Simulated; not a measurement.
## Moving the knobs of a GW run on LiMgBN2 (I-4m2)

Aim: change settings of a G0W0 run on LiMgBN2 (I-4m2) and see what moves.

Method: G0W0 on PBE, plane waves, norm-conserving pseudopotentials.

**1. Starting point**

The structure is tetragonal, space group I-4m2 (No. 119). Conventional cell: a = 3.819 Å, b = 3.819 Å, c = 8.887 Å, α = 90.00°, β = 90.00°, γ = 90.00°. Li has 4 N at 2.10 Å nearest. Mg has 4 N at 2.10 Å nearest. Nearest to B lie 2 N at 1.34 Å. N has 1 B at 1.34 Å and 2 Li at 2.10 Å and 2 Mg at 2.10 Å nearest. Farther neighbours and most contacts between anions are not listed.

The cell and positions are those that the Materials Project relaxed with its own functionals (PBE, PBE+U or r2SCAN), kept fixed.

**2. The base run: 6×6×6 mesh, 147 empty bands, screening to 100 eV, norm-conserving files**

Now the one-shot GW correction: screening in the RPA, then the self-energy of the levels asked for. This step takes norm-conserving files.

input.yaml

```yaml
crystal:
  lattice:
    - [-1.909656, 1.909656, 4.443522]
    - [1.909656, -1.909656, 4.443522]
    - [1.909656, 1.909656, -4.443522]
  atoms:
    - { symbol: Li, position: [0.25, 0.75, 0.5] }
    - { symbol: Mg, position: [0.75, 0.25, 0.5] }
    - { symbol: B, position: [0.5, 0.5, 0.0] }
    - { symbol: "N", position: [0.6512635, 0.6512635, 0.0] }
    - { symbol: "N", position: [0.3487365, 0.3487365, 0.0] }
kpoints:
  mp_grid: { grid: [6, 6, 6] }
hamiltonian:
  xc: pbe
  pseudopotentials: { kind: nc }
scf:
  occupations: { method: fixed }
gw:
  n_empty_bands: 147
  ecut_chi: 100
  qp_bands: [v2, c2]
  qp_kpoints: band_edges
  screening: { model: contour_deformation }
```

Command:

```bash
> dft run input.yaml --threads 2 --pin off --max-ram 92160MiB --backend cuda --events-out ev --progress --plain --runs-dir out --devices 1 --max-vram 13GiB
```

Numbers of over 12 decimals in the logs are rounded to 6 here.

Log:

```text
GPUs: using 1 of 1 available (devices: 1).
Engine: dft, x86_64-unknown-linux-gnu
Pseudopotentials: kind: nc
Pseudopotential: Li, nc, valence charge 3, recommended cutoff 1034.032677 eV (normal), Li.nc.paw
Pseudopotential: Mg, nc, valence charge 10, recommended cutoff 1142.878222 eV (normal), Mg.nc.paw
Pseudopotential: B, nc, valence charge 3, recommended cutoff 1116 eV (normal), B.nc.paw
Pseudopotential: N, nc, valence charge 5, recommended cutoff 1240 eV (normal), N.nc.paw
Functional definition: PBE
  parameter kappa = 0.804
  parameter beta = 0.066725
  exchange = pbe_x(kappa = kappa, mu = beta*pi^2/3)
  correlation = pbe_c(beta = beta)
device memory: the entry about to start is reckoned to put 2.1 GiB on a device that reports 43.2 GiB free (of which the cap on the GPU budget leaves the run 13.0 GiB)
GPU FFT provider: cuFFT
GPU libraries: cuBLAS 13.8.2, cuFFT 12.4.0, cuSOLVER 12.3.4
Crystal: 5 atoms, lattice volume = 64.818 Å³
Basis set: ecut = 1240 eV, 6433 PW (Γ)
Bands: 18, of which v1, the nominal top of the filled ones, is band 13 counted from 1 (12 counted from 0)
Symmetry: 8 space group operations
Space group: I-4m2 (ITA 119), of the structure as read, at distance tolerance 4.0e-5 Å
k-points: 30 of 216 (time reversal used)
Non-local potential: Li, projectors of the file, l = 0: 2, l = 1: 2
Non-local potential: Mg, projectors of the file, l = 0: 2, l = 1: 2
Non-local potential: B, projectors of the file, l = 0: 2, l = 1: 2
Non-local potential: N, projectors of the file, l = 0: 2, l = 1: 2
Initial density: superposition of atomic densities (chi_scale 0.1, normalization cell, long waves kept (reshape's long-wave potential 0.02 eV rms))
Initial wavefunctions: pseudopotential atomic-orbital guess
GPU buffer pool allocated for 216000 grid points (all kernels)
GPU transforms: local potential and band sums: pruned to the plane-wave sphere, on 60×60×60
Functional: x = pbe(κ = 0.804, μ = 0.219515), c = pbe(β = 0.066725)
SCF iter   1: F=—  HF=-2490.947361 eV  |F-HF|=—  |Δ(HF+E_count)|=         —  Δρ=1.12e-1  dr2=9.87e0  ethr=3.10e-3  ⟨swp⟩=5.0  Hψ=2605  notcnv=0  defer=85
preconditioner: auto → none  [insulator: Δε(μ)=4.496 eV  Ē_g=13.514 eV  n_scr=14 (ndim 8)  ℏωp=18.4 eV  f_vac=0.001  ε∞_Penn≈2.9]
SCF iter   2: F=—  HF=-2488.585210 eV  |F-HF|=—  |Δ(HF+E_count)|=    2.36e0  Δρ=7.34e-2  dr2=2.63e0  ethr=3.10e-3  ⟨swp⟩=3.9  Hψ=1561  notcnv=0  defer=79
SCF iter   3: F=—  HF=-2487.921583 eV  |F-HF|=—  |Δ(HF+E_count)|=   6.64e-1  Δρ=1.95e-2  dr2=2.19e-1  ethr=3.10e-3  ⟨swp⟩=3.0  Hψ=1156  notcnv=0  defer=84
SCF iter   4: F=—  HF=-2487.880477 eV  |F-HF|=—  |Δ(HF+E_count)|=   4.11e-2  Δρ=4.45e-3  dr2=1.03e-2  ethr=8.42e-4  ⟨swp⟩=3.2  Hψ=906  notcnv=0  defer=89
[...]
E_band       = -481.855374
  E_kinetic    = 1529.226749
  E_local      = -2697.564960  (includes V_loc(G=0)·N_el)
  E_nonlocal   = -680.532097
  E_hartree    = 968.719041
  E_xc         = -492.139461
  E_vxc        = -570.423430  (∫ρ·V_xc dr)
  E_ewald      = -1115.590766
  E_smearing   = -0.000000  (= −TS)
  E_closure    = -0.000000  (closes the sum)
  Σ components = -2487.881494   (vs F -2487.881494, Δ=0.00e0)
--- Band table (eV; the first three rows and the last of 30) ---
  k-point 0: bands = [... 9 lower, 0.9612, 0.9612, 1.7237, 1.7237, 5.6773, 9.1487, 10.9193, 10.9193, ... 1 higher]
  k-point 1: bands = [... 9 lower, 0.4367, 0.7440, 1.5698, 2.1255, 6.7705, 9.8669, 10.1316, 10.2996, ... 1 higher]
  k-point 2: bands = [... 9 lower, -0.1244, 0.3189, 1.2884, 2.5142, 7.8930, 9.7171, 9.8357, 11.3232, ... 1 higher]
  k-point 29: bands = [... 9 lower, 0.1716, 0.1716, 3.0757, 3.0757, 6.6139, 9.4175, 9.6318, 9.6318, ... 1 higher]
--- G₀W₀: contour deformation, 6 samples at zero and on the imaginary axis and 3 off it, 216 q-points, 147 empty bands' worth ---
  eigenvalues of the whole cell's RPA ε∞ on this k-mesh (on a slab, of 1 + 4πα/V) = 2.6346, 2.6346, 3.5390; static W/v taken at q = 0 is 0.348912
  bands read: the sum over 160 bands ends inside a degenerate multiplet in 2 slots, whose members it reads at an even weight; the widest, k=15: bands 160 to 161 (counted from 1) at 1/2 each
  gw.qp_kpoints: band_edges: 16 of 30 stored k-points solved, in 2 passes; an edge of the gap read off the rows below is read off those points alone
    valence top: of the k-points left out ik 6 came nearest to being solved in a further pass, in band 13 (counted from 1, as in the quasiparticle table): it holds the edge there only if its correction is more favourable than any solved in that band by at least 0.526 eV; those differ by 0.221 eV
    conduction bottom: of the k-points left out ik 17 came nearest to being solved in a further pass, in band 14 (counted from 1, as in the quasiparticle table): it holds the edge there only if its correction is more favourable than any solved in that band by at least 0.826 eV; those differ by 0.610 eV
    ik  band        ε_KS         Σx   Σc(E_QP)       V_xc       Z   E_QP_lin       E_QP  E_QP is
     0    12      1.7237   -19.7884     3.0609   -15.5084  0.7685     0.4819     0.5047  root
     0    13      1.7237   -19.7884     3.0609   -15.5084  0.7685     0.4819     0.5047  root
     0    14      5.6773    -5.3658    -3.1587    -9.0582  0.8388     6.2134     6.2111  root
     0    15      9.1487    -3.8180    -3.6813    -8.1777  0.8326     9.8320     9.8270  root
     3    12      1.1606   -19.4356     3.2093   -14.8808  0.7642    -0.2173    -0.1848  root
     3    13      2.6341   -20.1006     2.7825   -16.2015  0.7775     1.5018     1.5174  root
     3    14      8.1837    -3.3358    -3.3650    -7.0791  0.8397     8.5634     8.5620  root
     3    15      8.7249    -6.5391    -3.8838   -11.6670  0.8116     9.9859     9.9691  root
[...]
29    12      3.0757   -20.6976     2.7086   -16.9910  0.7776     2.0662     2.0777  root
    29    13      3.0757   -20.6976     2.7086   -16.9910  0.7776     2.0662     2.0777  root
    29    14      6.6139    -5.0911    -3.1508    -8.7798  0.8362     7.1543     7.1517  root
    29    15      9.4175    -6.3293    -3.8086   -11.0265  0.8175    10.3158    10.3062  root
[key lines of the parts left out:]
SCF converged after 8 iterations
Free energy (F): -2487.881494 eV
Fermi energy:    3.075679 eV
```

Elapsed: 57 s, on 1 × NVIDIA H100 80GB HBM3 (shared by 6 runs) with 2 threads of AMD EPYC 7R13 (Zen 3), shared host; peak memory 1.8 GiB.

Numbers from this step:

| Item | Value |
| --- | --- |
| bands summed | 160 |
| RPA ε∞ on this mesh (eigenvalues) | 2.635, 2.635, 3.539 |
| plane waves in the screening matrix | 147 |
| q-points in the mesh | 216 |
| G0W0 gap on the mesh | 4.133 eV |
| k of the valence top | -0.5, -0.5, -0.5 |
| k of the conduction bottom | 0, 0, 0 |
| starting gap on the mesh | 2.602 eV |
| Z at the valence top | 0.7776 |
| Z at the conduction bottom | 0.8388 |
| least direct G0W0 gap on the computed points | 5.074 eV |

The gap on the mesh goes from 2.60 eV to 4.13 eV, a correction of +1.53 eV. Between the two edge states, bare exchange in place of the xc potential would open the gap by 7.40 eV, and correlation takes back 5.87 eV.

**3. Variant: static remainder**

input.yaml, as its differences from that of step 2:

```diff
@@ -19,3 +19,3 @@
 gw:
-  n_empty_bands: 147
+  n_empty_bands: 68
   ecut_chi: 100
@@ -24 +24,2 @@
   screening: { model: contour_deformation }
+  static_remainder: true
```

Log:

```text
Warning: gw takes pair_densities: pseudo, which can misplace gaps by tens of per cent, since gw.static_remainder lacks the terms of the atoms
GPUs: using 1 of 1 available (devices: 1).
[...]
GPU FFT provider: cuFFT
GPU libraries: cuBLAS 13.8.2, cuFFT 12.4.0, cuSOLVER 12.3.4
Crystal: 5 atoms, lattice volume = 64.818 Å³
Basis set: ecut = 1240 eV, 6433 PW (Γ)
Bands: 18, of which v1, the nominal top of the filled ones, is band 13 counted from 1 (12 counted from 0)
Symmetry: 8 space group operations
[...]
k-points: 30 of 216 (time reversal used)
[...]
GPU buffer pool allocated for 216000 grid points (all kernels)
[...]
SCF iter   1: F=—  HF=-2490.947361 eV  |F-HF|=—  |Δ(HF+E_count)|=         —  Δρ=1.12e-1  dr2=9.87e0  ethr=3.10e-3  ⟨swp⟩=5.0  Hψ=2605  notcnv=0  defer=85
[...]
SCF iter   8: F=-2487.881494 eV  HF=-2487.881494 eV  |F-HF|=1.64e-9  |Δ(HF+E_count)|=   5.37e-7  Δρ=3.27e-6  dr2=5.49e-9  ethr=3.85e-10  ⟨swp⟩=11.7  Hψ=3156  notcnv=0
SCF 1 converged in 8 iterations: F = -2487.881494 eV  dr2 = 5.49e-9
[...]
NSCF: frozen V_eff on 30 k-points, pencils in batches of 32, up to order 72
[...]
NSCF: frozen V_eff on 30 k-points
G₀W₀ screening: q 1/30
[... further progress lines ...]
[...]
SCF converged after 8 iterations
Free energy (F): -2487.881494 eV
[...]
Internal energy: -2487.881494 eV  (E = F + TS)
E sigma→0 (E₀):  -2487.881494 eV
Fermi energy:    3.075679 eV
[...]
--- Band table (eV; the first three rows and the last of 30) ---
  k-point 0: bands = [... 9 lower, 0.9612, 0.9612, 1.7237, 1.7237, 5.6773, 9.1487, 10.9193, 10.9193, ... 1 higher]
  k-point 1: bands = [... 9 lower, 0.4367, 0.7440, 1.5698, 2.1255, 6.7705, 9.8669, 10.1316, 10.2996, ... 1 higher]
  k-point 2: bands = [... 9 lower, -0.1244, 0.3189, 1.2884, 2.5142, 7.8930, 9.7171, 9.8357, 11.3232, ... 1 higher]
  k-point 29: bands = [... 9 lower, 0.1716, 0.1716, 3.0757, 3.0757, 6.6139, 9.4175, 9.6318, 9.6318, ... 1 higher]
[...]
static-remainder magnitude (band-truncation diagnostic): 0.8518 eV
[...]
0    12      1.7237   -19.2943     2.9256   -15.0575  0.7689     0.3856     0.4125  root
     0    13      1.7237   -19.2943     2.9256   -15.0575  0.7689     0.3856     0.4125  root
     0    14      5.6773    -4.8050    -3.2174    -8.4511  0.8385     6.1075     6.1060  root
     0    15      9.1487    -3.5533    -3.7229    -7.9513  0.8332     9.8288     9.8238  root
     3    12      1.1606   -18.9520     3.0999   -14.4262  0.7646    -0.3023    -0.2653  root
     3    13      2.6341   -19.5791     2.6157   -15.7195  0.7782     1.3704     1.3903  root
     3    14      8.1837    -3.0835    -3.3958    -6.8202  0.8397     8.5256     8.5245  root
     3    15      8.7249    -6.1052    -3.9749   -11.1791  0.8123     9.8368     9.8239  root
[...]
29    12      3.0757   -20.1452     2.5203   -16.4756  0.7783     1.9109     1.9265  root
    29    13      3.0757   -20.1452     2.5203   -16.4756  0.7783     1.9109     1.9265  root
    29    14      6.6139    -4.7177    -3.2289    -8.4204  0.8365     7.0896     7.0876  root
    29    15      9.4175    -5.6339    -3.8785   -10.2847  0.8175    10.1970    10.1898  root
```

Run time: 63 s. Hardware: 1 × NVIDIA H100 80GB HBM3 (shared by 6 runs) with 2 threads; peak memory 1.4 GiB; 86 s of CPU time.

Against the base:

| setting | base | variant |
| --- | --- | --- |
| empty bands | 147 | 68 |
| static remainder | - | true |

```csv
quantity,variant,base
starting gap on the mesh,2.602,2.602
G0W0 gap on the mesh,4.180,4.133
least direct G0W0 gap on the computed points,5.161,5.074
Z at the valence top,0.778,0.778
Z at the conduction bottom,0.839,0.839
```

**4. What came out**

| Quantity | Value |
| --- | --- |
| base | 4.13 eV, 57 s |
| static remainder | 4.18 eV, 63 s |

**Reading.** Static remainder: the gap moves by +0.05 eV; such settings are too crude to quote. The variant differs from the base in empty bands and static remainder together, so the change can't be laid to one of them. This option needs pseudo pair densities, which the log warns can misplace gaps. All runs here use a coarse mesh and modest cutoffs; they test settings and are not final values.

[Paths, hosts, dates, memory and timing lines, banners, echoed tables and standing remarks are left out of the program output.]

[Logs are printed without paths, hosts, clocks, repeated set-up lines and the standing remarks that a program may print on its own settings, such as how far it seeks lower states.]

[Runs of the session that timed out or met a known fault of the program may be left out.]

[Cells called generated may have been cut or substituted from an entry of the Crystallography Open Database or the Materials Project.]

[Hosts, paths, dates, database ids (printed as entryN), source tags and the programs' standing remarks are cut or masked in the printed files.]
